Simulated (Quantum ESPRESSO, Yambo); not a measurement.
Related calculations, starting from BN (Qingsongite).

```xyz
2
Lattice="0.0000 1.8075 1.8075 1.8075 0.0000 1.8075 1.8075 1.8075 0.0000" Properties=species:S:1:pos:R:3 pbc="T T T"
B     0.0000    0.0000    0.0000
N     0.9037    0.9038    0.9037
```

The cell and positions come from the Crystallography Open Database and are kept as given unless a step says otherwise.

G0W0 on PBE (6×6×6 mesh, Godby-Needs plasmon pole) with the screening cutoff raised and the other setting held. Program: Yambo 5.3.0.

```tsv
run	1000 × cutoff^(−3/2) (eV^(−3/2))	G0W0 gap (eV)
39 bands, screening to 442.2 eV	0.1075	5.940
39 bands, screening to 353.7 eV	0.1503	5.935
39 bands, screening to 285.7 eV	0.2071	5.935
39 bands, screening to 88.4 eV	1.203	5.665
```

**Question.** Fit the values against 1000 × cutoff^(−3/2) by a straight line and predict the withheld run, 39 bands, screening to 142.9 eV (1000 × cutoff^(−3/2) = 0.5854). How good is the prediction?

Least squares: the means are x = 0.417 and y = 5.869 eV; Σ(x − x̄)(y − ȳ) = -0.2136 and Σ(x − x̄)² = 0.829, so the slope is -0.2577.

G0W0: 5.976 −0.2577 x eV, with an r.m.s. residual of 0.007 eV. It predicts 5.825 eV; the run gave 5.894 eV, a miss of +0.069 eV, 25 % of the range of the series. The form is too simple for this series: the cheapest rung is not yet where the law holds.

With all rows in place the slope between neighbours lies between -0.3705 and -0.009234, so the series is no line and its intercept is not to be trusted; the two rows nearest to it give 5.953 eV.

Bands and cutoff are coupled, so one setting never gives the basis limit.

Limits: not at the basis limit; coarse k mesh.

Measured cost of this study's runs, whether or not they are used above (PBE, BN, 2 atoms, cutoff 72 Ry), all on 8 MPI ranks of Arm Neoverse V1, shared host:

| program | run | k-mesh | bands | wall time |
| --- | --- | --- | --- | --- |
| Quantum ESPRESSO's pw.x | SCF | 10×10×10 | – | 1.7 s |
| Quantum ESPRESSO's pw.x | states at fixed density | 6×6×6 | 143 | 4.8 s |

Each time is that of one step. Some steps read the files of earlier runs, which need not all be listed here.

[Paths, hosts, dates, memory and timing lines, banners, echoed tables and standing remarks are left out of the program output.]

[Logs are printed without paths, hosts, clocks, repeated set-up lines and the standing remarks that a program may print on its own settings, such as how far it seeks lower states.]

[Runs of the session that timed out or met a known fault of the program may be left out.]

[Hosts, paths, dates, database ids (printed as entryN), source tags and the programs' standing remarks are cut or masked in the printed files.]

[This study's Quantum ESPRESSO runs used version 7.5.]
